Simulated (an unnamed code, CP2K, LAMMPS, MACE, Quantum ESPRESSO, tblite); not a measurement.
# Glassy 68SiO2-14MgO-11ZnO-7BaO (mol %) (75 atoms) under volume change, by several methods

How stiff is glassy 68SiO2-14MgO-11ZnO-7BaO (mol %) (75 atoms) under an even change of volume, and do other programs and learned potentials give the same pressure and slope as plane waves?

The results are calculated values.

## 1. The structure

The cell holds 75 atoms (19 Si, 4 Mg, 3 Zn, 2 Ba and 47 O), with edges of 10.49, 10.49 and 10.49 Å. Recipe: 75 atoms (19 Si, 4 Mg, 3 Zn, 2 Ba, 47 O) placed at random at 2.67 g/cm³, melted at 4000 K for 10 ps at fixed volume with the Morse and Coulomb pair potential with partial charges (Pedone, Malavasi, Menziani, Cormack and Segre, J. Phys. Chem. B 110, 11780 (2006)). Quenched from 4000 K to 300 K at 25 K/ps and fixed volume, held 5 ps, then minimised at fixed cell. Then the atoms were relaxed with MACE MPA-0 medium in the fixed cell.

Bonds by pair of elements; cutoffs follow the first minimum of g(r), held within bounds set by covalent radii, and pairs that aren't listed don't count as bonded:

| pair A-B | cutoff (Å) | bonds | mean length (Å) | spread (Å) | shortest (Å) | B about A | A about B |
| --- | --- | --- | --- | --- | --- | --- | --- |
| O-Si | 2.08 | 76 | 1.64 | 0.025 | 1.57 | 1.62 | 4 |
| O-Mg | 2.62 | 17 | 2.05 | 0.105 | 1.87 | 0.362 | 4.25 |
| O-Zn | 2.5 | 11 | 2.02 | 0.113 | 1.82 | 0.234 | 3.67 |
| O-Ba | 3.29 | 11 | 2.90 | 0.231 | 2.56 | 0.234 | 5.5 |

The cutoff for O-Ba falls short of the minimum of g(r), so counts run low and odd coordinations can be artefacts.

## 2. The reference input

Quantum ESPRESSO 7.5: Kohn-Sham DFT, PBE, SSSP efficiency 1.3.0 pseudopotentials, plane waves. Its input, pw.in, for the unchanged cell:

```
&control
  calculation = 'scf'
  pseudo_dir = './pseudo'
  outdir = './tmp'
  disk_io = 'none'
  tprnfor = .true.
  tstress = .true.
/
&system
  ibrav = 0
  nat = 75
  ntyp = 5
  ecutwfc = 60
  ecutrho = 480
  nosym = .true.
  occupations = 'smearing'
  smearing = 'fd'
  degauss = 0.003675
/
&electrons
  conv_thr = 3.8e-07
  electron_maxstep = 100
  mixing_beta = 0.4
  mixing_mode = 'plain'
  diagonalization = 'david'
/
ATOMIC_SPECIES
Si 28.085 Si.upf
Mg 24.305 Mg.upf
Zn 65.380 Zn.upf
Ba 137.327 Ba.upf
O 15.999 O.upf
CELL_PARAMETERS angstrom
10.48540 0.00000 0.00000
0.00000 10.48540 0.00000
0.00000 0.00000 10.48540
ATOMIC_POSITIONS crystal
Si 0.17871 0.39089 0.51512
Si 0.97630 0.29887 0.84442
Si 0.38015 0.99746 0.98912
Si 0.09418 0.83203 0.57839
[... 69 atom lines left out ...]
O 0.38719 0.33938 0.76976
O 0.11911 0.81481 0.41801
K_POINTS gamma
```

```console
$ OMP_NUM_THREADS=1 mpirun -np 4 pw.x -in pw.in > output.txt
```

Wall time 3.8 min (4 MPI ranks of Arm Neoverse V1, shared host); peak memory 3.6 GiB; 15 min of CPU time.

It converged with an r.m.s. force component of 0.057 eV/Å and a pressure of -2.0 GPa.

## 3. Programs and settings

Every level solves the same cells as single points. CPU time is summed over a level's finished runs, on a host shared with the other runs, so it is rough; the force column is the median over cells of the r.m.s. difference of force components from the reference.

```
                 level                        basis or training data  k-points  runs finished  CPU time  peak memory (GiB)  force difference (meV/Å)
               QE, PBE       plane waves, SSSP efficiency, 60/480 Ry         Γ         3 of 3    44 min                3.7                 reference
 CP2K double zeta, PBE   DZVP-MOLOPT-SR, GTH-PBE potentials, 1200 Ry         Γ         3 of 3         -                  -                       145
 CP2K double zeta, LDA  DZVP-MOLOPT-SR, GTH-PADE potentials, 1200 Ry         Γ         3 of 3         -                  -                       208
CP2K double zeta, RPBE   DZVP-MOLOPT-SR, GTH-PBE potentials, 1200 Ry         Γ         3 of 3         -                  -                       189
       tblite GFN1-xTB    tight binding with its own dispersion term         Γ         3 of 3         -                  -                       442
     MACE MP-0b2 small            trained on PBE(+U) plane-wave data         -         3 of 3         -                  -                        89
     MACE MPA-0 medium            trained on PBE(+U) plane-wave data         -         3 of 3         -                  -                        54
```

The reference's own r.m.s. force component runs from 55 to 59 meV/Å over these cells. MACE MPA-0 medium relaxed the atoms, so in the cells that it relaxed its own forces are small, and its entry isn't an independent test there.

## 4. Pressure against volume

The cell is scaled evenly, and at each volume MACE MPA-0 medium relaxes the atoms again before the single points. The unchanged volume is 15.371 Å³ an atom. Pressures in GPa:

| level | -3 % | 0 | +3 % |
| --- | --- | --- | --- |
| QE, PBE | -0.75 | -2.04 | -3.03 |
| CP2K double zeta, PBE | -0.28 | -1.54 | -2.50 |
| CP2K double zeta, LDA | -6.71 | -7.68 | -8.38 |
| CP2K double zeta, RPBE | 1.12 | -0.22 | -1.23 |
| tblite GFN1-xTB | -7.11 | -7.33 | -7.21 |
| MACE MP-0b2 small | -0.72 | -2.00 | -2.98 |
| MACE MPA-0 medium | -0.47 | -1.79 | -2.80 |

Energy less that of the unchanged cell at the same level, in meV an atom:

| level | -3 % | +3 % |
| --- | --- | --- |
| QE, PBE | -3.34 | 5.89 |
| CP2K double zeta, PBE | -4.29 | 7.30 |
| CP2K double zeta, LDA | -13.53 | 14.43 |
| CP2K double zeta, RPBE | -0.55 | 4.45 |
| tblite GFN1-xTB | -29.92 | 37.04 |
| MACE MP-0b2 small | -3.96 | 6.47 |
| MACE MPA-0 medium | -3.34 | 5.51 |

## 5. Moduli

From the three volumes nearest the unchanged one: B from the slope of pressure against ln V and from the curvature of the energy, the pressure that the slope of the energy implies, and the volume change at which the printed pressure crosses zero (a dash if it doesn't within the range).

| level | B from pressures (GPa) | B from energies (GPa) | printed pressure (GPa) | pressure from energies (GPa) | zero pressure at (%) |
| --- | --- | --- | --- | --- | --- |
| QE, PBE | 38.1 | 29.5 | -2.04 | -1.60 | - |
| CP2K double zeta, PBE | 37.0 | 34.8 | -1.54 | -2.01 | - |
| CP2K double zeta, LDA | 27.9 | 10.4 | -7.68 | -4.86 | - |
| CP2K double zeta, RPBE | 39.2 | 45.2 | -0.22 | -0.87 | -0.5 |
| tblite GFN1-xTB | 1.6 | 82.6 | -7.33 | -11.63 | - |
| MACE MP-0b2 small | 37.7 | 29.1 | -2.00 | -1.81 | - |
| MACE MPA-0 medium | 38.7 | 25.2 | -1.79 | -1.54 | - |

As a check by hand on the reference: from -3 to +3 % the pressure falls by 2.28 GPa while ln V grows by 0.0600, a ratio of 38.0 GPa.

Gap between the highest filled and the lowest empty level on the runs' k-points, in eV:

| level | -3 % | 0 | +3 % |
| --- | --- | --- | --- |
| QE, PBE | 2.95 | 2.92 | 2.96 |
| CP2K double zeta, PBE | 2.88 | 2.84 | 2.88 |
| CP2K double zeta, LDA | 2.75 | 2.72 | 2.76 |
| CP2K double zeta, RPBE | 3.01 | 2.96 | 2.99 |

## 6. Outcome

The plane-wave reference (PBE) gives a bulk modulus of 38.1 GPa from its pressures, at a volume where its pressure is -2.04 GPa, and the pressure stays negative over the whole range. Other programs at PBE: CP2K double zeta, PBE 37.0 GPa (-3 %); its pressure lies +0.50 GPa from the reference's. Other functionals: CP2K double zeta, LDA 27.9 GPa (-27 %) and CP2K double zeta, RPBE 39.2 GPa (+3 %); their pressures lie -5.65 to +1.82 GPa from the reference's.

Learned potentials: MACE MP-0b2 small 37.7 GPa (-1 %) and MACE MPA-0 medium 38.7 GPa (+2 %); their pressures lie +0.04 to +0.25 GPa from the reference's. Tight binding: tblite GFN1-xTB 1.6 GPa (-96 %); its pressure lies -5.29 GPa from the reference's. The moduli are read at one volume but at unlike pressures, and a cell under tension is as a rule softer than one under compression. Moduli from the energies run from 10 to 83 GPa and part from those from pressures by as much as +4957 % (tblite GFN1-xTB); they rest on small differences of energy, and for levels other than MACE MPA-0 medium they hold the work of leftover forces. Printed pressure and the slope of the energy part noticeably for CP2K double zeta, LDA and tblite GFN1-xTB; the atoms move along a path that isn't these levels' own, so their forces do work along it, and an error in the stress can't be told from that. The reference's gap changes unevenly as the cell grows, from 2.95 eV at -3 % to 2.96 eV at +3 %.

Caveats: The atoms follow MACE MPA-0 medium, not each level's own minimum, so these moduli only approach relaxed ones and hang on that choice. Three points at finite strain give rough moduli, at the given volume rather than at zero pressure. Pressures at a fixed plane-wave cutoff or in a small atom-centred basis hold some basis error. The quench rate of 25 K/ps is many orders above laboratory rates, so the cell is likely richer in defects and strain than a real sample. The reference samples only Γ, in a cell whose shortest periodic width is 10 Å. Spin–orbit coupling is left out, which matters for the levels of the heavy elements. The reference isn't exact: its cutoffs and mesh weren't converged further here. Where levels are smeared, the DFT runs use Fermi–Dirac occupations at 580 K (0.05 eV), and energies are free energies.

[Logs are printed without paths, hosts, clocks, repeated set-up lines and the standing remarks that a program may print on its own settings, such as how far it seeks lower states.]

[Hosts, paths, dates, database ids (printed as entryN), source tags and the programs' standing remarks are cut or masked in the printed files.]
